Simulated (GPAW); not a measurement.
CdTe (P6_3mc), treated twice.

```xyz
4
Lattice="4.6333 0.0000 0.0000 -2.3166 4.0125 0.0000 0.0000 0.0000 7.6024" Properties=species:S:1:pos:R:3 pbc="T T T"
Cd    0.0000    2.6750    0.0028
Cd    2.3166    1.3375    3.8040
Te    0.0000    2.6750    2.8481
Te    2.3166    1.3375    6.6494
```

The cell and positions are those that the Materials Project relaxed with its own functionals (PBE, PBE+U or r2SCAN), kept fixed. This is not the form that CdTe usually takes at ambient conditions. Spin-orbit coupling is left out unless a run names it.

The first (GPAW, G0W0 on LDA, PAW, 3×3×2 mesh, 421 bands, screening to 120 eV, Godby-Needs plasmon pole) moved the gap on the mesh from 0.43 eV to 1.32 eV.

**Question.** What gap does the second give (GPAW, one-shot Hartree-Fock on LDA, PAW, 3×3×2 mesh, static)?

6.48 eV, that is +5.16 eV from the first. Without screening, exchange opens the gap far too much.

The 3×3×2 mesh is coarse for this cell, which bears on the long-range parts of exchange and screening.

Measured cost of this study's runs, whether or not they are used above (GPAW, CdTe, 4 atoms, cutoff 450 eV), all on 4 MPI ranks of Intel Xeon Platinum 8488C (Sapphire Rapids), shared host:

| run | level | k-mesh | bands | screening cutoff | frequencies | wall time |
| --- | --- | --- | --- | --- | --- | --- |
| SCF | LDA | 6×6×4 | – | – | – | 9.2 s |
| states at fixed density | LDA | 3×3×2 | 917 | – | – | 43 s |
| G0W0 | LDA | 3×3×2 | 421 | 120 eV | plasmon pole | 98 s |
| hybrid levels | Hartree-Fock on LDA | 3×3×2 | – | – | – | 4.1 s |

Each time is that of one step. Some steps read the files of earlier runs, which need not all be listed here.

[Paths, hosts, dates, memory and timing lines, banners, echoed tables and standing remarks are left out of the program output.]

[Logs are printed without paths, hosts, clocks, repeated set-up lines and the standing remarks that a program may print on its own settings, such as how far it seeks lower states.]

[Runs of the session that timed out or met a known fault of the program may be left out.]

[Hosts, paths, dates, database ids (printed as entryN), source tags and the programs' standing remarks are cut or masked in the printed files.]
